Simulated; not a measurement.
## The hydrogen on a lattice site H_O in GaBO3 (R-3c) at charge 0

Aim: the structure, spin and electronic states of H_O in GaBO3 (R-3c) with charge 0. The model is a cell of 80 host atoms with 1 O taken out and 1 H put in.

Program: an electronic-structure code. Level of theory: plane-wave PAW DFT, PBEsol; relaxation and single points of a defect supercell. Results are calculated unless marked as measured.

### 1. Set-up

The cell holds 80 atoms: 16 Ga, 16 B, 47 O and 1 H. Cell: a = 10.832 Å, b = 10.832 Å, c = 10.832 Å, α = 50.1°, β = 50.1°, γ = 50.1°. It derives from GaBO3 (space group R-3c). Nearest the centre at fractional (0.625, 0.474, 0.276): H46 at 0.00 Å, B63 at 1.38 Å, Ga72 at 1.99 Å, Ga41 at 1.99 Å, O77 at 2.39 Å, O25 at 2.39 Å, O68 at 2.75 Å, O28 at 2.75 Å.

Known beforehand: the electronic dielectric constant, (3.90, 3.90, 3.48), and the static one, (10.39, 10.39, 11.08), from a response run on this crystal (DFPT, PBEsol) at that run's own cell.

The cell's shortest repeat is 9.2 Å.

The total moment is held at 1 μB.

### 2. Relaxation, PBEsol

Random displacements of about 0.05 Å break the site symmetry at the start, so that the relaxation can reach a distorted minimum if there is one. Forces are taken at one point at (¼, ¼, ¼). The electron count is odd, so at least one spin is unpaired; this run locks the moment at 1 μB.

q0_M1.relax/input.yaml reads:

```yaml
crystal:
  lattice:
    - [4.58490462, 2.64709591, 9.44984534]
    - [-4.58490462, 2.64709591, 9.44984534]
    - [0.0, -5.29419183, 9.44984534]
  atoms:
    - { symbol: Ga, position: [0.25, 0.25, 0.25] }
    - { symbol: Ga, position: [0.0, 0.0, 0.0] }
    - { symbol: B, position: [0.125, 0.125, 0.125] }
    - { symbol: B, position: [0.375, 0.375, 0.375] }
    - { symbol: O, position: [0.47446154, 0.27553846, 0.125] }
    - { symbol: O, position: [0.125, 0.47446154, 0.27553846] }
    - { symbol: O, position: [0.27553846, 0.125, 0.47446154] }
    - { symbol: O, position: [0.375, 0.02553846, 0.22446154] }
    - { symbol: O, position: [0.22446154, 0.375, 0.02553846] }
    - { symbol: O, position: [0.02553846, 0.22446154, 0.375] }
    - { symbol: Ga, position: [0.25, 0.25, 0.75] }
    - { symbol: Ga, position: [0.0, 0.0, 0.5] }
    - { symbol: B, position: [0.125, 0.125, 0.625] }
    - { symbol: B, position: [0.375, 0.375, 0.875] }
    - { symbol: O, position: [0.47446154, 0.27553846, 0.625] }
    - { symbol: O, position: [0.125, 0.47446154, 0.77553846] }
    - { symbol: O, position: [0.27553846, 0.125, 0.97446154] }
    - { symbol: O, position: [0.375, 0.02553846, 0.72446154] }
    - { symbol: O, position: [0.22446154, 0.375, 0.52553846] }
    - { symbol: O, position: [0.02553846, 0.22446154, 0.875] }
    - { symbol: Ga, position: [0.25, 0.75, 0.25] }
    - { symbol: Ga, position: [0.0, 0.5, 0.0] }
    - { symbol: B, position: [0.125, 0.625, 0.125] }
    - { symbol: B, position: [0.375, 0.875, 0.375] }
    - { symbol: O, position: [0.47446154, 0.77553846, 0.125] }
    - { symbol: O, position: [0.125, 0.97446154, 0.27553846] }
    - { symbol: O, position: [0.27553846, 0.625, 0.47446154] }
    - { symbol: O, position: [0.375, 0.52553846, 0.22446154] }
    - { symbol: O, position: [0.22446154, 0.875, 0.02553846] }
    - { symbol: O, position: [0.02553846, 0.72446154, 0.375] }
    - { symbol: Ga, position: [0.25, 0.75, 0.75] }
    - { symbol: Ga, position: [0.0, 0.5, 0.5] }
    - { symbol: B, position: [0.125, 0.625, 0.625] }
    - { symbol: B, position: [0.375, 0.875, 0.875] }
    - { symbol: O, position: [0.47446154, 0.77553846, 0.625] }
    - { symbol: O, position: [0.125, 0.97446154, 0.77553846] }
    - { symbol: O, position: [0.27553846, 0.625, 0.97446154] }
    - { symbol: O, position: [0.375, 0.52553846, 0.72446154] }
    - { symbol: O, position: [0.22446154, 0.875, 0.52553846] }
    - { symbol: O, position: [0.02553846, 0.72446154, 0.875] }
    - { symbol: Ga, position: [0.75, 0.25, 0.25] }
    - { symbol: Ga, position: [0.5, 0.0, 0.0] }
    - { symbol: B, position: [0.625, 0.125, 0.125] }
    - { symbol: B, position: [0.875, 0.375, 0.375] }
    - { symbol: O, position: [0.97446154, 0.27553846, 0.125] }
    - { symbol: H, position: [0.625, 0.47446154, 0.27553846] }
    - { symbol: O, position: [0.77553846, 0.125, 0.47446154] }
    - { symbol: O, position: [0.875, 0.02553846, 0.22446154] }
    - { symbol: O, position: [0.72446154, 0.375, 0.02553846] }
    - { symbol: O, position: [0.52553846, 0.22446154, 0.375] }
    - { symbol: Ga, position: [0.75, 0.25, 0.75] }
    - { symbol: Ga, position: [0.5, 0.0, 0.5] }
    - { symbol: B, position: [0.625, 0.125, 0.625] }
    - { symbol: B, position: [0.875, 0.375, 0.875] }
    - { symbol: O, position: [0.97446154, 0.27553846, 0.625] }
    - { symbol: O, position: [0.625, 0.47446154, 0.77553846] }
    - { symbol: O, position: [0.77553846, 0.125, 0.97446154] }
    - { symbol: O, position: [0.875, 0.02553846, 0.72446154] }
    - { symbol: O, position: [0.72446154, 0.375, 0.52553846] }
    - { symbol: O, position: [0.52553846, 0.22446154, 0.875] }
    - { symbol: Ga, position: [0.75, 0.75, 0.25] }
    - { symbol: Ga, position: [0.5, 0.5, 0.0] }
    - { symbol: B, position: [0.625, 0.625, 0.125] }
    - { symbol: B, position: [0.875, 0.875, 0.375] }
    - { symbol: O, position: [0.97446154, 0.77553846, 0.125] }
    - { symbol: O, position: [0.625, 0.97446154, 0.27553846] }
    - { symbol: O, position: [0.77553846, 0.625, 0.47446154] }
    - { symbol: O, position: [0.875, 0.52553846, 0.22446154] }
    - { symbol: O, position: [0.72446154, 0.875, 0.02553846] }
    - { symbol: O, position: [0.52553846, 0.72446154, 0.375] }
    - { symbol: Ga, position: [0.75, 0.75, 0.75] }
    - { symbol: Ga, position: [0.5, 0.5, 0.5] }
    - { symbol: B, position: [0.625, 0.625, 0.625] }
    - { symbol: B, position: [0.875, 0.875, 0.875] }
    - { symbol: O, position: [0.97446154, 0.77553846, 0.625] }
    - { symbol: O, position: [0.625, 0.97446154, 0.77553846] }
    - { symbol: O, position: [0.77553846, 0.625, 0.97446154] }
    - { symbol: O, position: [0.875, 0.52553846, 0.72446154] }
    - { symbol: O, position: [0.72446154, 0.875, 0.52553846] }
    - { symbol: O, position: [0.52553846, 0.72446154, 0.875] }
  host:
    repeats: [2, 2, 2]
    atoms:
      - { symbol: Ga, position: [0.5, 0.5, 0.5] }
      - { symbol: Ga, position: [0.0, 0.0, 0.0] }
      # ... 8 more atoms of the perfect host
basis:
  ecutwfc: 420
  xc_grid: 2
hamiltonian:
  xc: pbesol
kpoints:
  mp_grid: { grid: [1, 1, 1], shift: [0.25, 0.25, 0.25] }
magnetization:
  spin_polarized: true
  initial_magnetization: 1
  spin_locking: { lock_magnetization: hard }
scf:
  occupations: { method: fixed }
  max_iter: 80
output:
  forces: true
  charged_corrections:
    epsilon: [3.9, 3.9, 3.48]
    static_epsilon: [10.39, 10.39, 11.08]
    defect_position: [0.625, 0.474462, 0.275538]
relax:
  f_tol: 0.02
  max_steps: 80
  random_displacement: { amplitude: 0.05, seed: 3140 }
checkpoint:
  write: "../q0_M1.relax.run"
  compress: false
  write_wavefunctions: true
  write_every: 100000
```

Launch:

```
$ dft run input.yaml --threads 4 --pin off --max-ram 7536MiB --backend cpu --events-out ev --progress --plain --runs-dir out
```

Numbers of over 12 decimals in the logs are rounded to 6 here.

Log:

```text
[... repeated set-up lines and file paths are left out, and long positions are rounded to six places ...]
Engine: dft, aarch64-unknown-linux-gnu
Pseudopotentials: kind: paw
Pseudopotential: Ga, paw, valence charge 13, recommended cutoff 420 eV (normal), Ga.paw
Pseudopotential: B, paw, valence charge 3, recommended cutoff 420 eV (normal), B.paw
Pseudopotential: O, paw, valence charge 6, recommended cutoff 420 eV (normal), O.paw
Pseudopotential: H, paw, valence charge 1, recommended cutoff 420 eV (normal), H.paw
Functional definition: PBEsol
  exchange = pbesol_x
  correlation = pbesol_c
Crystal: 80 atoms, lattice volume = 688.139 Å³
Basis set: ecut = 420 eV, 13447 PW (Γ), exchange–correlation on 150×150×150 points (8 copies of the dense FFT grid, shifted against one another)
Bands: 350, of which v1, the nominal top of the filled ones, is band 270 counted from 1 (269 counted from 0)
Symmetry: 1 space group operations
k-points: 1
Non-local potential: Ga, projectors of the file, l = 0: 2, l = 1: 2, l = 2: 3, l = 3: 1
Non-local potential: B, projectors of the file, l = 0: 2, l = 1: 2, l = 2: 1
Non-local potential: O, projectors of the file, l = 0: 2, l = 1: 2, l = 2: 1
Non-local potential: H, projectors of the file, l = 0: 2, l = 1: 1
PAW form: soft (Blöchl's): semilocal exchange-correlation on the pseudo side does not see the compensation charge
PAW frozen core: Ga, regenerated for the run's functional, and the local potential with it (the file was generated under x = pbe(κ = 0.804, μ = 0.219515), c = pbe(β = 0.066725))
PAW frozen core: B, regenerated for the run's functional, and the local potential with it (the file was generated under x = pbe(κ = 0.804, μ = 0.219515), c = pbe(β = 0.066725))
PAW frozen core: O, regenerated for the run's functional, and the local potential with it (the file was generated under x = pbe(κ = 0.804, μ = 0.219515), c = pbe(β = 0.066725))
PAW one-centre angular grid: Ga, 590 points (default); XC on 64 Gauss nodes
PAW one-centre angular grid: B, 110 points (default); XC on 64 Gauss nodes
PAW one-centre angular grid: O, 110 points (default); XC on 64 Gauss nodes
PAW one-centre angular grid: H, 110 points (default); XC on 64 Gauss nodes
Initial density: superposition of atomic densities (chi_scale 0.1, normalization cell, long waves kept (reshape's long-wave potential 0.32 eV rms))
Starting moments: Σ|m| = 1 μB on 80 of 80 sites
Initial wavefunctions: pseudopotential atomic-orbital guess
Functional: x = pbesol(κ = 0.804, μ = 0.123457), c = pbesol(β = 0.046)
SCF iter   1: F=—  HF=-88778.640859 eV  |F-HF|=—  |Δ(HF+E_count)|=         —  Δρ=6.44e-2 (↑6.26e-2 ↓6.44e-2)  dr2=6.18e1  dr2_m=9.69e-2  M=1.000 μB ∫|m|=1.061 μB  β_m=0.30  ethr=3.10e-3  ⟨swp⟩=5.0  Hψ=1950  notcnv=0  defer=156
preconditioner: auto → Resta (q_TF=auto, 2.619 Å⁻¹)  ε∞=3.9  [insulator: Δε(μ)=0.233 eV  Ē_g=19.389 eV  n_scr=210 (ndim 8)  ℏωp=32.9 eV  f_vac=0.000  ε∞_Penn≈3.9]
spin=Collinear: Resta preconditioning applied to the charge; magnetization (m = ρ↑ − ρ↓) channel mixes plain (no charge-response kernel on spin).
SCF iter   2: F=—  HF=-88764.774948 eV  |F-HF|=—  |Δ(HF+E_count)|=    1.39e1  Δρ=4.14e-2 (↑4.01e-2 ↓4.14e-2)  dr2=2.49e1  dr2_m=4.23e-2  M=1.000 μB ∫|m|=1.061 μB  β_m=0.53  ethr=3.10e-3  ⟨swp⟩=2.0  Hψ=1173  notcnv=0  defer=153
SCF iter   3: F=—  HF=-88755.566937 eV  |F-HF|=—  |Δ(HF+E_count)|=    9.21e0  Δρ=9.65e-3 (↑9.63e-3 ↓9.65e-3)  dr2=1.81e0  dr2_m=1.65e-2  M=1.000 μB ∫|m|=1.097 μB  β_m=0.59  ethr=3.10e-3  ⟨swp⟩=3.0  Hψ=994  notcnv=0  defer=157
SCF iter   4: F=—  HF=-88755.153349 eV  |F-HF|=—  |Δ(HF+E_count)|=   4.14e-1  Δρ=3.66e-3 (↑3.66e-3 ↓2.48e-3)  dr2=2.93e-1  dr2_m=1.01e-2  M=1.000 μB ∫|m|=1.094 μB  β_m=0.62  ethr=3.36e-4  ⟨swp⟩=2.5  Hψ=1086  notcnv=0  defer=156
SCF iter   5: F=—  HF=-88755.184862 eV  |F-HF|=—  |Δ(HF+E_count)|=   3.15e-2  Δρ=3.05e-3 (↑3.05e-3 ↓1.51e-3)  dr2=1.59e-1  dr2_m=1.01e-2  M=1.000 μB ∫|m|=1.111 μB  β_m=0.67  ethr=5.44e-5  ⟨swp⟩=3.0  Hψ=1022  notcnv=0  defer=157
SCF iter   6: F=—  HF=-88755.194991 eV  |F-HF|=—  |Δ(HF+E_count)|=   1.01e-2  Δρ=2.15e-3 (↑2.15e-3 ↓6.61e-4)  dr2=9.10e-2  dr2_m=6.51e-3  M=1.000 μB ∫|m|=1.110 μB  β_m=0.55  ethr=2.95e-5  ⟨swp⟩=3.0  Hψ=1028  notcnv=0  defer=157
SCF iter   7: F=—  HF=-88755.194872 eV  |F-HF|=—  |Δ(HF+E_count)|=   1.19e-4  Δρ=1.30e-3 (↑1.30e-3 ↓2.65e-4)  dr2=3.55e-2  dr2_m=2.50e-3  M=1.000 μB ∫|m|=1.100 μB  β_m=0.45  ethr=1.69e-5  ⟨swp⟩=3.5  Hψ=812  notcnv=0  defer=157
SCF iter   8: F=—  HF=-88755.193721 eV  |F-HF|=—  |Δ(HF+E_count)|=   1.15e-3  Δρ=8.45e-4 (↑8.45e-4 ↓1.65e-4)  dr2=1.51e-2  dr2_m=1.05e-3  M=1.000 μB ∫|m|=1.101 μB  β_m=0.57  ethr=6.60e-6  ⟨swp⟩=2.0  Hψ=549  notcnv=0  defer=157
SCF iter   9: F=—  HF=-88755.193121 eV  |F-HF|=—  |Δ(HF+E_count)|=   6.00e-4  Δρ=9.58e-5 (↑9.58e-5 ↓5.63e-5)  dr2=1.91e-4  dr2_m=1.01e-5  M=1.000 μB ∫|m|=1.103 μB  β_m=0.75  ethr=2.80e-6  ⟨swp⟩=2.5  Hψ=551  notcnv=0  defer=157
SCF iter  10: F=—  HF=-88755.194300 eV  |F-HF|=—  |Δ(HF+E_count)|=   1.18e-3  Δρ=6.07e-5 (↑6.07e-5 ↓2.39e-5)  dr2=6.65e-5  dr2_m=4.85e-6  M=1.000 μB ∫|m|=1.103 μB  β_m=0.68  ethr=3.54e-8  ⟨swp⟩=2.0  Hψ=1057  notcnv=0  defer=155
SCF iter  11: F=—  HF=-88755.194301 eV  |F-HF|=—  |Δ(HF+E_count)|=   1.27e-6  Δρ=1.40e-5 (↑1.40e-5 ↓8.18e-6)  dr2=3.27e-6  dr2_m=2.57e-7  M=1.000 μB ∫|m|=1.104 μB  β_m=0.66  ethr=1.86e-9  ⟨swp⟩=2.0  Hψ=2150  notcnv=0
SCF iter  12: F=—  HF=-88755.194301 eV  |F-HF|=—  |Δ(HF+E_count)|=   5.49e-8  Δρ=7.96e-6 (↑7.96e-6 ↓2.97e-6)  dr2=1.19e-6  dr2_m=9.12e-8  M=1.000 μB ∫|m|=1.104 μB  β_m=0.72  ethr=6.07e-10  ⟨swp⟩=3.0  Hψ=1466  notcnv=0
SCF iter  13: F=-88755.194301 eV  HF=-88755.194301 eV  |F-HF|=1.56e-7  |Δ(HF+E_count)|=   3.14e-8  Δρ=3.89e-6 (↑3.89e-6 ↓1.57e-6)  dr2=2.27e-7  dr2_m=1.84e-8  M=1.000 μB ∫|m|=1.104 μB  ethr=2.21e-10  ⟨swp⟩=2.0  Hψ=1247  notcnv=0
SCF 1 converged in 13 iterations: F = -88755.194301 eV  dr2 = 2.27e-7
  greatest PAW one-centre occupation: 0.998 electrons in one spin orbital (limit 2), on the Ga atom at site 71 (counted from 0), in its partial waves of l = 2
relax step   1: F+E_penalty+E_count = -88755.19430089 eV  Δ(F+E_penalty+E_count) = +0.000e0 eV  max|allowed force component| = 3.235e0 eV/Å  Δτ_max = 0.0000 Å  (13 SCF iters, dr2 threshold 1.00e-5 eV, accepted)
[... the SCF cycles and remarks between the steps are left out from here to the last step ...]
relax step   2: F+E_penalty+E_count = -88757.12097778 eV  Δ(F+E_penalty+E_count) = -1.927e0 eV  max|allowed force component| = 1.531e0 eV/Å  Δτ_max = 0.0844 Å  (7 SCF iters, dr2 threshold 1.00e-4 eV, accepted)
relax step   3: F+E_penalty+E_count = -88757.90175441 eV  Δ(F+E_penalty+E_count) = -7.808e-1 eV  max|allowed force component| = 2.504e-1 eV/Å  Δτ_max = 0.1309 Å  (7 SCF iters, dr2 threshold 1.00e-4 eV, accepted)
relax step   4: F+E_penalty+E_count = -88757.93174386 eV  Δ(F+E_penalty+E_count) = -2.999e-2 eV  max|allowed force component| = 2.121e-1 eV/Å  Δτ_max = 0.0884 Å  (7 SCF iters, dr2 threshold 3.92e-6 eV, accepted)
relax step   5: F+E_penalty+E_count = -88757.95019487 eV  Δ(F+E_penalty+E_count) = -1.845e-2 eV  max|allowed force component| = 1.246e-1 eV/Å  Δτ_max = 0.0713 Å  (6 SCF iters, dr2 threshold 2.81e-6 eV, accepted)
relax step   6: F+E_penalty+E_count = -88757.95802530 eV  Δ(F+E_penalty+E_count) = -7.830e-3 eV  max|allowed force component| = 3.017e-2 eV/Å  Δτ_max = 0.0144 Å  (5 SCF iters, dr2 threshold 5.35e-6 eV, accepted)
SCF iter   1: F=—  HF=-88757.957817 eV  |F-HF|=—  |Δ(HF+E_count)|=         —  Δρ=3.68e-4 (↑3.68e-4 ↓3.21e-4)  dr2=1.49e-3  dr2_m=7.53e-5  M=1.000 μB ∫|m|=1.135 μB  β_m=0.30  ethr=2.08e-6  ⟨swp⟩=5.0  Hψ=1414  notcnv=0  defer=157
SCF iter   2: F=—  HF=-88757.957609 eV  |F-HF|=—  |Δ(HF+E_count)|=   2.08e-4  Δρ=2.55e-4 (↑2.55e-4 ↓2.25e-4)  dr2=7.11e-4  dr2_m=3.43e-5  M=1.000 μB ∫|m|=1.135 μB  β_m=0.62  ethr=2.76e-7  ⟨swp⟩=2.0  Hψ=949  notcnv=0  defer=157
SCF iter   3: F=—  HF=-88757.957465 eV  |F-HF|=—  |Δ(HF+E_count)|=   1.44e-4  Δρ=3.51e-5 (↑3.51e-5 ↓3.38e-5)  dr2=2.69e-5  dr2_m=3.79e-7  M=1.000 μB ∫|m|=1.135 μB  β_m=0.61  ethr=1.32e-7  ⟨swp⟩=2.0  Hψ=1000  notcnv=0  defer=152
SCF iter   4: F=—  HF=-88757.958550 eV  |F-HF|=—  |Δ(HF+E_count)|=   1.08e-3  Δρ=1.39e-5 (↑1.38e-5 ↓1.39e-5)  dr2=3.44e-6  dr2_m=7.91e-8  M=1.000 μB ∫|m|=1.135 μB  β_m=0.79  ethr=4.99e-9  ⟨swp⟩=2.0  Hψ=1064  notcnv=0  defer=149
SCF iter   5: F=—  HF=-88757.958550 eV  |F-HF|=—  |Δ(HF+E_count)|=   2.24e-7  Δρ=3.77e-6 (↑3.69e-6 ↓3.77e-6)  dr2=2.96e-7  dr2_m=1.57e-9  M=1.000 μB ∫|m|=1.135 μB  β_m=0.76  ethr=6.39e-10  ⟨swp⟩=2.0  Hψ=992  notcnv=0  defer=149
SCF iter   6: F=-88757.958550 eV  HF=-88757.958550 eV  |F-HF|=3.47e-8  |Δ(HF+E_count)|=   3.98e-8  Δρ=1.63e-6 (↑1.51e-6 ↓1.63e-6)  dr2=5.04e-8  dr2_m=4.64e-10  M=1.000 μB ∫|m|=1.135 μB  ethr=1.86e-11  ⟨swp⟩=4.0  Hψ=2018  notcnv=0
SCF 7 converged in 6 iterations: F = -88757.958550 eV  dr2 = 5.04e-8
relax step   7: F+E_penalty+E_count = -88757.95854968 eV  Δ(F+E_penalty+E_count) = -5.244e-4 eV  max|allowed force component| = 1.673e-2 eV/Å  Δτ_max = 0.0067 Å  (6 SCF iters, accepted)
NSCF: frozen V_eff on 1 k-points
the band table was solved once a step of the walk had ended and its energy, with any forces and stress, was formed, with the checks that follow a solve (2917 applications of the Hamiltonian). They found nothing against the state; [...]
SCF converged after 6 iterations
Stability checked in part: among states of this total moment the steps that led to this state did not find it unstable. No probe was made; neither looks for a lower state of another moment (fixed_total_moment; see scf.lower_state_search)
Magnetization: 1.0000 μB (270.0000 up, 269.0000 down)
Absolute magnetization: 1.0461 μB (∫|ρ↑−ρ↓|, with the PAW one-centre terms)
Spin contamination: 0.0002 ħ² per cell (⟨S²⟩ above its minimum at these occupations)
Per-site moments (μB) at R_I (Å): [(0.010512, 0.815237), (0.00906664, 0.809000), (0.00217891, 0.569114), [... 77 left out ...]
Free energy (F): -88757.958550 eV
Harris-Foulkes:  -88757.958550 eV  (|F-HF|=3.47e-8)
Internal energy: -88757.958550 eV  (E = F + TS)
E sigma→0 (E₀):  -88757.958550 eV
Fermi energy:    11.688158 (↑ 11.688158, ↓ 7.481724) eV
--- Per-component energies (eV) ---
  E_band       = -604.804675
  E_kinetic    = 10953.820754
  E_local      = -44514.294013  (includes V_loc(G=0)·N_el)
  E_nonlocal   = 9437.838910
  E_hartree    = 19027.208484
  E_xc         = -5003.710994
  E_vxc        = -5904.918490  (∫ρ·V_xc dr)
  E_paw        = -39764.112586  (= ΣΔE_a)
  E_vpaw       = -8631.782616  (= ΣTr[D̂ρ^β])
  E_aug_tail   = 0.114950  (compensation charges beyond the density's cutoff)
  E_ewald      = -38910.525606
  E_core_change = 15.701552  (= ΣΔE_core)
  E_smearing   = -0.000000  (= −TS)
  E_closure    = -0.000000  (closes the sum)
  Σ components = -88757.958550   (vs F -88757.958550, Δ=0.00e0)
--- Forces (eV/Å), atoms counted from 1 ---
  atom   1  Ga     0.00012591     0.00050918    -0.00110095
  atom   2  Ga    -0.00192980    -0.00044521     0.00057832
  [... 22 atoms left out ...]
  atom  25  O      0.00390124    -0.00060263    -0.00584912
  [... 1 atom left out ...]
  atom  27  O      0.00477826     0.00141310     0.00524687
  atom  28  O      0.00025347    -0.00212314     0.00251073
  [... 12 atoms left out ...]
  atom  41  Ga     0.00044102    -0.00859129     0.00102430
  [... 3 atoms left out ...]
  atom  45  O      0.00019874    -0.00081052     0.00242734
  atom  46  H      0.00390995    -0.00220682     0.01126750
  [... 16 atoms left out ...]
  atom  63  B      0.00206867     0.01228419    -0.01673447
  [... 4 atoms left out ...]
  atom  68  O     -0.00019644    -0.00318034     0.00428485
  [... 3 atoms left out ...]
  atom  72  Ga     0.00423258    -0.00138935    -0.00392077
  [... 4 atoms left out ...]
  atom  77  O     -0.00133708    -0.00373111    -0.00842376
  [... 3 atoms left out ...]
  max |Σ_I F_I| component: 6.02e-5 eV/Å
--- Band table (eV) ---
  k-point 0 ↑: bands = ["-12.4029", "-12.0690", "-11.6196", "-11.5564", [... 342 left out ...] "20.2440", "20.4120", "20.5112", "20.5342"]
  k-point 0 ↓: bands = ["-12.3908", "-12.0572", "-11.6090", "-11.5461", [... 342 left out ...] "20.2778", "20.4484", "20.5458", "20.5687"]
--- Relaxed structure (7 steps of the walk, 7 accepted, 0 SCFs on fresh bases) ---
  F+E_penalty+E_count = -88757.95854968 eV   max|allowed force component| = 1.673e-2 eV/Å
  atoms:
    - { symbol: Ga, position: [0.249164, 0.249355, 0.252364] }
    - { symbol: Ga, position: [0.002505, -0.002051, -0.003384] }
    [... 22 atoms left out ...]
    - { symbol: O, position: [0.473906, 0.780501, 0.119859] }
    [... 1 atom left out ...]
    - { symbol: O, position: [0.278972, 0.625884, 0.472212] }
    - { symbol: O, position: [0.383305, 0.525608, 0.224432] }
    [... 12 atoms left out ...]
    - { symbol: Ga, position: [0.760271, 0.230929, 0.245309] }
    [... 3 atoms left out ...]
    - { symbol: O, position: [0.970744, 0.277842, 0.124223] }
    - { symbol: H, position: [0.624565, 0.500166, 0.249332] }
    [... 16 atoms left out ...]
    - { symbol: B, position: [0.624915, 0.636356, 0.113775] }
    [... 4 atoms left out ...]
    - { symbol: O, position: [0.866351, 0.525551, 0.224553] }
    [... 3 atoms left out ...]
    - { symbol: Ga, position: [0.489701, 0.504721, 0.519208] }
    [... 4 atoms left out ...]
    - { symbol: O, position: [0.775996, 0.630645, 0.969648] }
    [... 3 atoms left out ...]
```

It took 2.4 min on 4 threads of Arm Neoverse V2, shared host; peak memory 3 GiB.

Relaxation path:

```csv
step,energy less that of the first step (eV),largest force component (eV/Å)
1,0.0000,3.2349
2,-1.9267,1.5312
3,-2.7075,0.2504
4,-2.7374,0.2121
5,-2.7559,0.1246
6,-2.7637,0.0302
7,-2.7642,0.0167
```

The atoms that moved most (Å, from the sites as typed, ahead of the random displacement, the mean shift of all atoms taken out):

```csv
atom,dx,dy,dz,length
H46,-0.115,0.199,-0.009,0.230
Ga72,-0.064,-0.123,0.128,0.189
Ga41,0.139,-0.005,-0.128,0.189
B63,-0.048,0.082,0.000,0.095
O68,-0.035,-0.030,-0.081,0.093
O38,-0.029,-0.061,0.064,0.093
O48,0.067,-0.005,-0.063,0.092
O28,0.042,0.015,0.078,0.090
```

The largest force component ends at 0.0167 eV/Å, within the tolerance of 0.02 eV/Å. The energy fell by 2.76 eV, counted from the randomly displaced start.

Neighbours of H46 at the end:

```csv
atom,distance (Å)
B63,1.246
O25,2.228
O77,2.229
Ga41,2.291
Ga72,2.301
O28,2.620
O68,2.633
O49,2.783
O45,2.788
O27,2.788
O70,2.799
```

(Continued in part 2 of 2.)

[Logs are printed without paths, hosts, clocks, repeated set-up lines and the standing remarks that a program may print on its own settings, such as how far it seeks lower states.]

[Hosts, paths, dates, database ids (printed as entryN), source tags and the programs' standing remarks are cut or masked in the printed files.]

[A defect's name tells the site on which it was built; relaxed atoms can leave that site.]

[For some hosts the program warned that the k-mesh of the response run may be too coarse for force constants and the static dielectric constant; such warnings are not shown here.]
